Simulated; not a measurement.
# AlN (F-43m): Al_i (6-fold void), q = +2

Aim: the structure, spin and electronic states of Al_i (6-fold void) in AlN (F-43m) with charge +2. The model is a cell of 54 host atoms with 1 Al put in.

Main program and level: unnamed code; plane-wave PAW DFT, r2SCAN and PBEsol; relaxation and single points of a defect supercell at fixed charge in a uniform background.

**1. Starting point**

The cell holds 55 atoms: 28 Al and 27 N. Cell: a = 9.269 Å, b = 9.269 Å, c = 9.269 Å, α = 60.0°, β = 60.0°, γ = 60.0°. It derives from AlN (space group F-43m). Nearest the centre at fractional (0.875, 0.208, 0.208): Al55 at 0.00 Å, N2 at 1.81 Å, Al3 at 1.81 Å, Al7 at 1.81 Å, N44 at 1.81 Å, N40 at 1.81 Å, Al45 at 1.81 Å, N38 at 2.84 Å. The cell carries charge +2.

Coordinates:

```xyz
55
Lattice="0.0000 6.5542 6.5542 6.5542 0.0000 6.5542 6.5542 6.5542 0.0000" Properties=species:S:1:pos:R:3 pbc="T T T"
Al    0.0000    0.0000    0.0000
N     1.0924    1.0924    1.0924
Al    2.1847    2.1847    0.0000
N     3.2771    3.2771    1.0924
Al    4.3695    4.3695    0.0000
N     5.4618    5.4618    1.0924
Al    2.1847    0.0000    2.1847
N     3.2771    1.0924    3.2771
Al    4.3695    2.1847    2.1847
N     5.4618    3.2771    3.2771
Al    6.5542    4.3695    2.1847
N     7.6466    5.4618    3.2771
Al    4.3695    0.0000    4.3695
N     5.4618    1.0924    5.4618
Al    6.5542    2.1847    4.3695
N     7.6466    3.2771    5.4618
Al    8.7389    4.3695    4.3695
N     9.8313    5.4618    5.4618
Al    0.0000    2.1847    2.1847
N     1.0924    3.2771    3.2771
Al    2.1847    4.3695    2.1847
N     3.2771    5.4618    3.2771
Al    4.3695    6.5542    2.1847
N     5.4618    7.6466    3.2771
Al    2.1847    2.1847    4.3695
N     3.2771    3.2771    5.4618
Al    4.3695    4.3695    4.3695
N     5.4618    5.4618    5.4618
Al    6.5542    6.5542    4.3695
N     7.6466    7.6466    5.4618
Al    4.3695    2.1847    6.5542
N     5.4618    3.2771    7.6466
Al    6.5542    4.3695    6.5542
N     7.6466    5.4618    7.6466
Al    8.7389    6.5542    6.5542
N     9.8313    7.6466    7.6466
Al    0.0000    4.3695    4.3695
N     1.0924    5.4618    5.4618
Al    2.1847    6.5542    4.3695
N     3.2771    7.6466    5.4618
Al    4.3695    8.7389    4.3695
N     5.4618    9.8313    5.4618
Al    2.1847    4.3695    6.5542
N     3.2771    5.4618    7.6466
Al    4.3695    6.5542    6.5542
N     5.4618    7.6466    7.6466
Al    6.5542    8.7389    6.5542
N     7.6466    9.8313    7.6466
Al    4.3695    4.3695    8.7389
N     5.4618    5.4618    9.8313
Al    6.5542    6.5542    8.7389
N     7.6466    7.6466    9.8313
Al    8.7389    8.7389    8.7389
N     9.8313    9.8313    9.8313
Al    2.7309    7.1004    7.1004
```

Known beforehand: the electronic dielectric constant, 4.64, and the static one, 8.51, computed on the host (DFPT, PBEsol, on the r2SCAN cell), and a cell off the functional's own equilibrium shifts the ionic part.

The cell's shortest repeat is 9.3 Å.

Spin is on, and the cell's moment is fixed at 1 μB.

**2. Relaxation, r2SCAN**

Random displacements of about 0.05 Å break the site symmetry at the start, so that the relaxation can reach a distorted minimum if there is one. Forces are taken at one point at (¼, ¼, ¼). The cell holds 2 electrons fewer than the neutral one, with a uniform background that keeps it neutral on the whole. The electron count is odd, so at least one spin is unpaired; this run locks the moment at 1 μB.

File qp2_M1.relax/input.yaml:

```yaml
crystal:
  lattice:
    - [0.0, 2.18472995, 2.18472995]
    - [2.18472995, 0.0, 2.18472995]
    - [2.18472995, 2.18472995, 0.0]
  atoms:
    - { symbol: Al, position: [0.0, 0.0, 0.0] }
    - { symbol: "N", position: [0.25, 0.25, 0.25] }
  supercell: [3, 3, 3]
  defects:
    - { interstitial: { symbol: Al, position: [0.875, 0.208333, 0.208333] } }
total_charge: 2
basis:
  ecutwfc: 500
  xc_grid: 2
hamiltonian:
  xc: r2scan
  pseudopotentials: { kind: paw, paw: { folder: soft_1 } }
kpoints:
  mp_grid: { grid: [1, 1, 1], shift: [0.25, 0.25, 0.25] }
magnetization:
  spin_polarized: true
  initial_magnetization: 1
  spin_locking: { lock_magnetization: hard }
scf:
  occupations: { method: fixed }
  max_iter: 100
output:
  forces: true
  charged_corrections: { epsilon: 4.64, static_epsilon: 8.51 }
relax:
  f_tol: 0.02
  max_steps: 80
  random_displacement: { amplitude: 0.05, seed: 7007 }
checkpoint:
  write: "../qp2_M1.relax.run"
  compress: false
  write_wavefunctions: true
  write_every: 100000
```

On the command line:

```bash
$ dft run input.yaml --threads 4 --pin off --max-ram 7536MiB --backend cpu --events-out ev --progress --plain --runs-dir out
```

Numbers of over 12 decimals in the logs are rounded to 6 here.

Output:

```text
[... repeated set-up lines and file paths are left out, and long positions are rounded to six places ...]
Warning: This run holds its total moment fixed (magnetization.spin_locking.lock_magnetization: hard) and mixes its density by anderson or broyden (scf.mixing.algorithm, typed or taken by auto). [...]
Engine: dft, aarch64-unknown-linux-gnu
Pseudopotentials: kind: paw
Pseudopotential: Al, paw, valence charge 3, recommended cutoff 500 eV (meta_gga), soft_1/Al.paw
Pseudopotential: N, paw, valence charge 5, recommended cutoff 500 eV (meta_gga), soft_1/N.paw
Functional definition: r2SCAN
  parameter k0 = 0.174
  parameter k1 = 0.065
  parameter a1 = 4.9479
  exchange = r2scan_x(k0 = k0, k1 = k1, a1 = a1)
  correlation = r2scan_c
Crystal: 55 atoms, lattice volume = 563.102 Å³
Basis set: ecut = 500 eV, 14331 PW (Γ), exchange–correlation on 144×144×144 points (8 copies of the dense FFT grid, shifted against one another)
Bands: 164, of which v1, the nominal top of the filled ones, is band 109 counted from 1 (108 counted from 0)
Symmetry: 1 space group operations
k-points: 1
Non-local potential: Al, projectors of the file, l = 0: 2, l = 1: 2, l = 2: 1
Non-local potential: N, projectors of the file, l = 0: 2, l = 1: 2, l = 2: 1
PAW form: soft (Blöchl's): semilocal exchange-correlation on the pseudo side does not see the compensation charge
PAW frozen core: Al, regenerated for the run's functional (the file was generated under x = pbe(κ = 0.804, μ = 0.219515), c = pbe(β = 0.066725))
PAW frozen core: N, regenerated for the run's functional (the file was generated under x = pbe(κ = 0.804, μ = 0.219515), c = pbe(β = 0.066725))
PAW one-centre angular grid: Al, 302 points (default); XC on 160 Gauss nodes
PAW one-centre angular grid: N, 302 points (default); XC on 160 Gauss nodes
Initial density: superposition of atomic densities (chi_scale 0.1, normalization cell, long waves kept (reshape's long-wave potential 0.14 eV rms))
Starting moments: Σ|m| = 1 μB on 55 of 55 sites
Initial wavefunctions: pseudopotential atomic-orbital guess
Functional: x = r2scan, c = r2scan; τ floored in thin density (d = 2e-4 eV/Å³)
SCF iter   1: F=—  HF=-25638.674144 eV  |F-HF|=—  |Δ(HF+E_count)|=         —  Δρ=7.24e-2 (↑7.23e-2 ↓7.24e-2)  dr2=1.45e2  dr2_τ=3.95e0  dr2_m=1.29e-1  M=1.000 μB ∫|m|=1.010 μB  β_m=1.20  ethr=3.10e-3  ⟨swp⟩=5.0  Hψ=1146  notcnv=0  defer=104
preconditioner: auto → Resta (q_TF=auto, 2.327 Å⁻¹)  ε∞=3.3  [insulator: Δε(μ)=2.364 eV  Ē_g=15.336 eV  n_scr=112 (ndim 8)  ℏωp=23.1 eV  f_vac=0.000  ε∞_Penn≈3.3]
spin=Collinear: Resta preconditioning applied to the charge; magnetization (m = ρ↑ − ρ↓) channel mixes plain (no charge-response kernel on spin).
SCF iter   2: F=—  HF=-25609.293299 eV  |F-HF|=—  |Δ(HF+E_count)|=    2.94e1  Δρ=3.70e-2 (↑3.69e-2 ↓3.70e-2)  dr2=3.91e1  dr2_τ=3.27e-1  dr2_m=2.41e-3  M=1.000 μB ∫|m|=1.100 μB  β_m=1.20  ethr=3.10e-3  ⟨swp⟩=3.0  Hψ=576  notcnv=0  defer=106  κ⁻¹=1.0e0(r=1)
SCF iter   3: F=—  HF=-25604.057657 eV  |F-HF|=—  |Δ(HF+E_count)|=    5.24e0  Δρ=1.83e-2 (↑1.83e-2 ↓1.83e-2)  dr2=4.95e0  dr2_τ=4.92e-2  dr2_m=1.48e-3  M=1.000 μB ∫|m|=1.124 μB  β_m=1.20  ethr=3.10e-3  ⟨swp⟩=3.0  Hψ=515  notcnv=0  defer=106  κ⁻¹=5.9e-2(r=2)
SCF iter   4: F=—  HF=-25604.465852 eV  |F-HF|=—  |Δ(HF+E_count)|=   4.08e-1  Δρ=1.21e-2 (↑1.21e-2 ↓1.21e-2)  dr2=1.74e0  dr2_τ=2.40e-2  dr2_m=3.78e-4  M=1.000 μB ∫|m|=1.114 μB  β_m=1.20  ethr=2.28e-3  ⟨swp⟩=2.0  Hψ=291  notcnv=0  defer=107  κ⁻¹=6.4e-3(r=3)
SCF iter   5: F=—  HF=-25604.607446 eV  |F-HF|=—  |Δ(HF+E_count)|=   1.42e-1  Δρ=1.68e-3 (↑1.56e-3 ↓1.68e-3)  dr2=5.12e-2  dr2_τ=7.76e-4  dr2_m=5.20e-4  M=1.000 μB ∫|m|=1.094 μB  β_m=1.20  ethr=8.03e-4  ⟨swp⟩=2.0  Hψ=372  notcnv=0  defer=106  κ⁻¹=1.3e-4(r=4)
SCF iter   6: F=—  HF=-25604.606559 eV  |F-HF|=—  |Δ(HF+E_count)|=   8.88e-4  Δρ=9.09e-4 (↑9.09e-4 ↓8.56e-4)  dr2=1.52e-2  dr2_τ=1.67e-4  dr2_m=1.79e-4  M=1.000 μB ∫|m|=1.095 μB  β_m=1.20  ethr=2.36e-5  ⟨swp⟩=3.0  Hψ=423  notcnv=0  defer=107  κ⁻¹=1.1e-4(r=5)
SCF iter   7: F=—  HF=-25604.608869 eV  |F-HF|=—  |Δ(HF+E_count)|=   2.31e-3  Δρ=3.51e-4 (↑3.29e-4 ↓3.51e-4)  dr2=1.75e-3  dr2_τ=2.16e-5  dr2_m=1.02e-5  M=1.000 μB ∫|m|=1.096 μB  β_m=1.20  ethr=7.02e-6  ⟨swp⟩=3.0  Hψ=424  notcnv=0  defer=107  κ⁻¹=1.3e-5(r=6)
SCF iter   8: F=—  HF=-25604.608852 eV  |F-HF|=—  |Δ(HF+E_count)|=   1.65e-5  Δρ=2.40e-4 (↑2.37e-4 ↓2.40e-4)  dr2=7.57e-4  dr2_τ=9.95e-6  dr2_m=3.50e-6  M=1.000 μB ∫|m|=1.095 μB  β_m=1.20  ethr=8.06e-7  ⟨swp⟩=2.0  Hψ=338  notcnv=0  defer=107  κ⁻¹=3.3e-6(r=7)
SCF iter   9: F=—  HF=-25604.609095 eV  |F-HF|=—  |Δ(HF+E_count)|=   2.43e-4  Δρ=6.21e-5 (↑6.21e-5 ↓5.97e-5)  dr2=8.65e-5  dr2_τ=1.00e-6  dr2_m=4.59e-7  M=1.000 μB ∫|m|=1.094 μB  β_m=1.20  ethr=3.49e-7  ⟨swp⟩=2.0  Hψ=391  notcnv=0  defer=107  κ⁻¹=3.4e-7(r=8)
SCF iter  10: F=—  HF=-25604.609104 eV  |F-HF|=—  |Δ(HF+E_count)|=   8.65e-6  Δρ=2.47e-5 (↑2.47e-5 ↓2.41e-5)  dr2=8.62e-6  dr2_τ=1.97e-7  dr2_m=6.39e-8  M=1.000 μB ∫|m|=1.094 μB  β_m=1.20  ethr=4.61e-9  ⟨swp⟩=1.5  Hψ=908  notcnv=0  κ⁻¹=3.8e-7(r=8)
SCF iter  11: F=-25604.609103 eV  HF=-25604.609103 eV  |F-HF|=4.90e-7  |Δ(HF+E_count)|=   7.00e-7  Δρ=1.45e-5 (↑1.45e-5 ↓1.44e-5)  dr2=2.22e-6  dr2_τ=6.49e-8  dr2_m=1.44e-8  M=1.000 μB ∫|m|=1.095 μB  ethr=3.97e-9  ⟨swp⟩=3.0  Hψ=737  notcnv=0
SCF 1 converged in 11 iterations: F = -25604.609103 eV  dr2 = 2.22e-6
  greatest PAW one-centre occupation: 0.814 electrons in one spin orbital (limit 2), on the N atom at site 43 (counted from 0), in its partial waves of l = 0
relax step   1: F+E_penalty+E_count = -25604.60910288 eV  Δ(F+E_penalty+E_count) = +0.000e0 eV  max|allowed force component| = 1.743e1 eV/Å  Δτ_max = 0.0000 Å  (11 SCF iters, dr2 threshold 1.00e-5 eV, accepted)
[... the SCF cycles and remarks between the steps are left out from here to the last step ...]
relax step   2: F+E_penalty+E_count = -25613.53840159 eV  Δ(F+E_penalty+E_count) = -8.929e0 eV  max|allowed force component| = 7.718e0 eV/Å  Δτ_max = 0.1954 Å  (8 SCF iters, dr2 threshold 1.00e-4 eV, accepted)
relax step   3: F+E_penalty+E_count = -25616.89124553 eV  Δ(F+E_penalty+E_count) = -3.353e0 eV  max|allowed force component| = 1.321e0 eV/Å  Δτ_max = 0.1911 Å  (8 SCF iters, dr2 threshold 1.00e-4 eV, accepted)
relax step   4: F+E_penalty+E_count = -25617.56595706 eV  Δ(F+E_penalty+E_count) = -6.747e-1 eV  max|allowed force component| = 1.491e0 eV/Å  Δτ_max = 0.2000 Å  (7 SCF iters, dr2 threshold 1.00e-4 eV, accepted)
[...]
relax step  10: F+E_penalty+E_count = -25618.90009867 eV  Δ(F+E_penalty+E_count) = -3.403e-3 eV  max|allowed force component| = 6.010e-2 eV/Å  Δτ_max = 0.0071 Å  (8 SCF iters, dr2 threshold 5.76e-7 eV, accepted)
SCF iter   1: F=—  HF=-25618.901238 eV  |F-HF|=—  |Δ(HF+E_count)|=         —  Δρ=1.41e-4 (↑1.41e-4 ↓1.40e-4)  dr2=6.43e-4  dr2_τ=1.90e-4  dr2_m=8.35e-7  M=1.000 μB ∫|m|=1.110 μB  β_m=1.20  ethr=3.07e-6  ⟨swp⟩=4.0  Hψ=645  notcnv=0  defer=107
SCF iter   2: F=—  HF=-25618.901180 eV  |F-HF|=—  |Δ(HF+E_count)|=   5.85e-5  Δρ=9.35e-5 (↑9.35e-5 ↓9.31e-5)  dr2=2.74e-4  dr2_τ=7.44e-7  dr2_m=4.04e-8  M=1.000 μB ∫|m|=1.110 μB  β_m=1.20  ethr=2.96e-7  ⟨swp⟩=1.5  Hψ=345  notcnv=0  defer=98  κ⁻¹=1.0e0(r=1)
SCF iter   3: F=—  HF=-25618.901112 eV  |F-HF|=—  |Δ(HF+E_count)|=   6.76e-5  Δρ=4.12e-5 (↑4.08e-5 ↓4.12e-5)  dr2=4.87e-5  dr2_τ=1.74e-7  dr2_m=7.75e-9  M=1.000 μB ∫|m|=1.110 μB  β_m=1.20  ethr=1.26e-7  ⟨swp⟩=2.0  Hψ=327  notcnv=0  defer=98  κ⁻¹=2.1e-1(r=2)
SCF iter   4: F=—  HF=-25618.900875 eV  |F-HF|=—  |Δ(HF+E_count)|=   2.37e-4  Δρ=1.70e-5 (↑1.69e-5 ↓1.70e-5)  dr2=7.90e-6  dr2_τ=4.93e-8  dr2_m=2.12e-9  M=1.000 μB ∫|m|=1.110 μB  β_m=1.20  ethr=2.24e-8  ⟨swp⟩=2.0  Hψ=389  notcnv=0  defer=98  κ⁻¹=6.8e-3(r=3)
SCF iter   5: F=—  HF=-25618.900874 eV  |F-HF|=—  |Δ(HF+E_count)|=   4.08e-7  Δρ=7.85e-6 (↑7.85e-6 ↓7.60e-6)  dr2=1.52e-6  dr2_τ=7.67e-9  dr2_m=2.84e-9  M=1.000 μB ∫|m|=1.110 μB  β_m=1.20  ethr=3.64e-9  ⟨swp⟩=2.0  Hψ=376  notcnv=0  defer=98  κ⁻¹=5.1e-4(r=4)
SCF iter   6: F=—  HF=-25618.900874 eV  |F-HF|=—  |Δ(HF+E_count)|=   6.88e-8  Δρ=2.76e-6 (↑2.35e-6 ↓2.76e-6)  dr2=1.85e-7  dr2_τ=1.22e-9  dr2_m=2.87e-9  M=1.000 μB ∫|m|=1.110 μB  β_m=1.20  ethr=7.00e-10  ⟨swp⟩=2.0  Hψ=385  notcnv=0  defer=98  κ⁻¹=1.3e-4(r=5)
SCF iter   7: F=—  HF=-25618.900874 eV  |F-HF|=—  |Δ(HF+E_count)|=   1.08e-8  Δρ=1.00e-6 (↑9.52e-7 ↓1.00e-6)  dr2=1.77e-8  dr2_τ=1.60e-10  dr2_m=4.40e-10  M=1.000 μB ∫|m|=1.110 μB  β_m=1.20  ethr=4.61e-11  ⟨swp⟩=3.5  Hψ=771  notcnv=0  κ⁻¹=6.8e-5(r=6)
SCF iter   8: F=-25618.900874 eV  HF=-25618.900874 eV  |F-HF|=1.42e-9  |Δ(HF+E_count)|=   6.79e-9  Δρ=5.87e-7 (↑5.87e-7 ↓5.84e-7)  dr2=5.37e-9  dr2_τ=4.80e-11  dr2_m=2.77e-11  M=1.000 μB ∫|m|=1.110 μB  ethr=8.17e-12  ⟨swp⟩=3.0  Hψ=635  notcnv=0
SCF 11 converged in 8 iterations: F = -25618.900874 eV  dr2 = 5.37e-9
relax step  11: F+E_penalty+E_count = -25618.90087436 eV  Δ(F+E_penalty+E_count) = -7.757e-4 eV  max|allowed force component| = 9.906e-3 eV/Å  Δτ_max = 0.0024 Å  (8 SCF iters, accepted)
NSCF: frozen V_eff on 1 k-points
the band table was solved once a step of the walk had ended and its energy, with any forces and stress, was formed, with the checks that follow a solve (1909 applications of the Hamiltonian). They found nothing against the state; [...]
iter 1 solved again at ethr=2.47e-12 eV; its pass at ethr=3.10e-3 eV (dr2=5.36e-9 eV) is discarded
SCF iter   1: F=—  HF=-25618.900874 eV  |F-HF|=—  |Δ(HF+E_count)|=         —  Δρ=5.87e-7 (↑5.87e-7 ↓5.84e-7)  dr2=5.34e-9  dr2_τ=4.81e-11  dr2_m=2.75e-11  M=1.000 μB ∫|m|=1.110 μB  β_m=1.20  ethr=2.47e-12  ⟨swp⟩=1.0  Hψ=914  notcnv=0
SCF iter   2: F=-25618.900874 eV  HF=-25618.900874 eV  |F-HF|=1.02e-9  |Δ(HF+E_count)|=  9.53e-10  Δρ=4.36e-7 (↑4.36e-7 ↓4.35e-7)  dr2=3.01e-9  dr2_τ=2.51e-11  dr2_m=1.28e-12  M=1.000 μB ∫|m|=1.110 μB  ethr=2.46e-12  ⟨swp⟩=2.0  Hψ=517  notcnv=0
SCF 12 converged in 2 iterations: F = -25618.900874 eV  dr2 = 3.01e-9
NSCF: frozen V_eff on 1 k-points
the band table was solved once a step of the walk had ended and its energy, with any forces and stress, was formed, with the checks that follow a solve (1263 applications of the Hamiltonian). They found nothing against the state; [...]
SCF converged after 2 iterations
Stability not checked: this state was not tested for a lower state beside it, because the mixer in use, unlike msr1, does not test its closes by its own steps (another_mixer; see scf.mixing.algorithm and scf.lower_state_search)
Magnetization: 1.0000 μB (109.0000 up, 108.0000 down)
Absolute magnetization: 1.1121 μB (∫|ρ↑−ρ↓|, with the PAW one-centre terms)
Spin contamination: 0.0043 ħ² per cell (⟨S²⟩ above its minimum at these occupations)
Per-site moments (μB) at R_I (Å): [(0.00342745, 0.746878), (0.033770, 0.757707), (0.00482222, 0.746333), [... 52 left out ...]
Free energy (F): -25618.900874 eV
Harris-Foulkes:  -25618.900874 eV  (|F-HF|=1.02e-9)
Internal energy: -25618.900874 eV  (E = F + TS)
E sigma→0 (E₀):  -25618.900874 eV
Fermi energy:    10.904831 (↑ 10.904831, ↓ 6.956228) eV
--- Per-component energies (eV) ---
  E_band       = 356.077358
  E_kinetic    = 4286.076145
  E_local      = -5666.606063  (includes V_loc(G=0)·N_el)
  E_nonlocal   = 1184.699334
  E_hartree    = 2124.202940
  E_xc         = -2623.820055
  E_vxc        = -3198.011568  (∫ρ·V_xc dr)
  E_paw        = -16810.413483  (= ΣΔE_a)
  E_vpaw       = -668.604252  (= ΣTr[D̂ρ^β])
  E_aug_tail   = -0.000229  (compensation charges beyond the density's cutoff)
  E_vtau       = 170.118109  (kinetic-family band-sum trace: ∫τ·v_τ [+ j·A + Jᵃ·Aᵃ] dr)
  E_ewald      = -8110.558186
  E_core_change = -2.481276  (= ΣΔE_core)
  E_smearing   = -0.000000  (= −TS)
  E_closure    = -0.000000  (closes the sum)
  E_deformation_potential = 35.280532  (in the stress; not in F)
  Σ components = -25618.900874   (vs F -25618.900874, Δ=0.00e0)
--- Forces (eV/Å), atoms counted from 1 ---
  atom   1  Al     0.00760753     0.00038488    -0.00020220
  atom   2  N     -0.00428001     0.00166122     0.00237427
  atom   3  Al     0.00653539     0.00173168     0.00831224
  [... 3 atoms left out ...]
  atom   7  Al     0.00689116     0.00778492     0.00342282
  [... 30 atoms left out ...]
  atom  38  N     -0.00382047    -0.00407958    -0.00346315
  atom  39  Al    -0.00095262     0.00036242     0.00775606
  atom  40  N      0.00207988     0.00177929    -0.00551683
  [... 3 atoms left out ...]
  atom  44  N      0.00154869    -0.00483379     0.00198942
  atom  45  Al     0.00215004     0.00810382     0.00781909
  [... 9 atoms left out ...]
  atom  55  Al    -0.00471571    -0.00410483    -0.00468611
  max |Σ_I F_I| component: 2.78e-2 eV/Å
--- Charged-cell corrections in eV (Makov–Payne, q = +2.000 e, ε = 8.510) ---
  F (periodic)     = -25618.900874  (uncorrected; the corrections below are reported, never added to it)
  E_corr1          = +1.183667  (monopole, q²α_M/2εL)
  F Makov-Payne    = -25617.717207  (F + E_corr1; no measured alignment; for a localised charge, not one spread in a band: unchecked)
  no potential alignment in this run, which stands beside a crystal: run the host's input off dft write-host-input, and read the two finished runs by dft place-levels (neither reads a slab, a wire or a sheet, whose cell leaves a vacuum)
--- Band table (eV) ---
  k-point 0 ↑: bands = ["-9.2648", "-8.3036", "-7.9711", "-7.9709", [... 156 left out ...] "18.6265", "18.8070", "18.8071", "18.9202"]
  k-point 0 ↓: bands = ["-9.1969", "-8.2781", "-7.9117", "-7.9114", [... 156 left out ...] "18.7118", "18.8233", "18.8233", "19.0148"]
--- Relaxed structure (11 steps of the walk, 10 accepted, 0 SCFs on fresh bases) ---
  F+E_penalty+E_count = -25618.90087436 eV   max|allowed force component| = 9.906e-3 eV/Å
  atoms:
    - { symbol: Al, position: [0.018947, -0.015794, -0.016180] }
    - { symbol: N, position: [0.079442, 0.081704, 0.081336] }
    - { symbol: Al, position: [0.015905, -0.009025, 0.348562] }
    [... 3 atoms left out ...]
    - { symbol: Al, position: [0.015908, 0.348927, -0.009392] }
    [... 30 atoms left out ...]
    - { symbol: N, position: [0.755956, 0.088968, 0.088593] }
    - { symbol: Al, position: [0.651194, -0.015797, 0.351584] }
    - { symbol: N, position: [0.748701, 0.081711, 0.412082] }
    [... 3 atoms left out ...]
    - { symbol: N, position: [0.748693, 0.412459, 0.081337] }
    - { symbol: Al, position: [0.657961, 0.348928, 0.348546] }
    [... 9 atoms left out ...]
    - { symbol: Al, position: [0.837312, 0.170324, 0.169948] }
```

The job ended after 3.4 min (4 threads of Arm Neoverse V1, shared host; peak memory 1.8 GiB).

The steps of the relaxation:

| step | energy less that of the first step (eV) | largest force component (eV/Å) |
| --- | --- | --- |
| 1 | 0.0000 | 17.4277 |
| 2 | -8.9293 | 7.7176 |
| 3 | -12.2821 | 1.3208 |
| 4 | -12.9569 | 1.4913 |
| 5 | -13.3740 | 1.3542 |
| 6 | -13.9247 | 0.8673 |
| 7 | -14.2296 | 0.3733 |
| 8 | -13.6035 | 1.4192 |
| 9 | -14.2876 | 0.0946 |
| 10 | -14.2910 | 0.0601 |
| 11 | -14.2918 | 0.0099 |

Relaxation step 8 was tried and not accepted.

The atoms that moved most (Å, from the sites as typed, ahead of the random displacement, the mean shift of all atoms taken out):

| atom | dx | dy | dz | length |
| --- | --- | --- | --- | --- |
| Al55 | -0.498 | -0.498 | -0.498 | 0.862 |
| Al3 | 0.044 | 0.205 | 0.043 | 0.214 |
| Al45 | 0.205 | 0.043 | 0.044 | 0.214 |
| Al7 | 0.044 | 0.044 | 0.205 | 0.214 |
| Al43 | 0.019 | -0.207 | 0.019 | 0.208 |
| Al39 | 0.019 | 0.019 | -0.207 | 0.208 |
| Al1 | -0.207 | 0.019 | 0.019 | 0.208 |
| N38 | 0.074 | 0.074 | 0.074 | 0.129 |

The largest force component ends at 0.0099 eV/Å, within the tolerance of 0.02 eV/Å. The energy fell by 14.29 eV, counted from the randomly displaced start.

Neighbours of Al55 at the end:

| atom | distance (Å) |
| --- | --- |
| N2 | 1.837 |
| N40 | 1.837 |
| N44 | 1.837 |
| N38 | 1.847 |
| Al7 | 2.341 |
| Al45 | 2.341 |
| Al3 | 2.341 |
| Al39 | 2.440 |
| Al43 | 2.440 |
| Al1 | 2.440 |

(Continued in part 2 of 2.)

[Logs are printed without paths, hosts, clocks, repeated set-up lines and the standing remarks that a program may print on its own settings, such as how far it seeks lower states.]

[Hosts, paths, dates, database ids (printed as entryN), source tags and the programs' standing remarks are cut or masked in the printed files.]

[A defect's name tells the site on which it was built; relaxed atoms can leave that site.]

[For some hosts the program warned that the k-mesh of the response run may be too coarse for force constants and the static dielectric constant; such warnings are not shown here.]
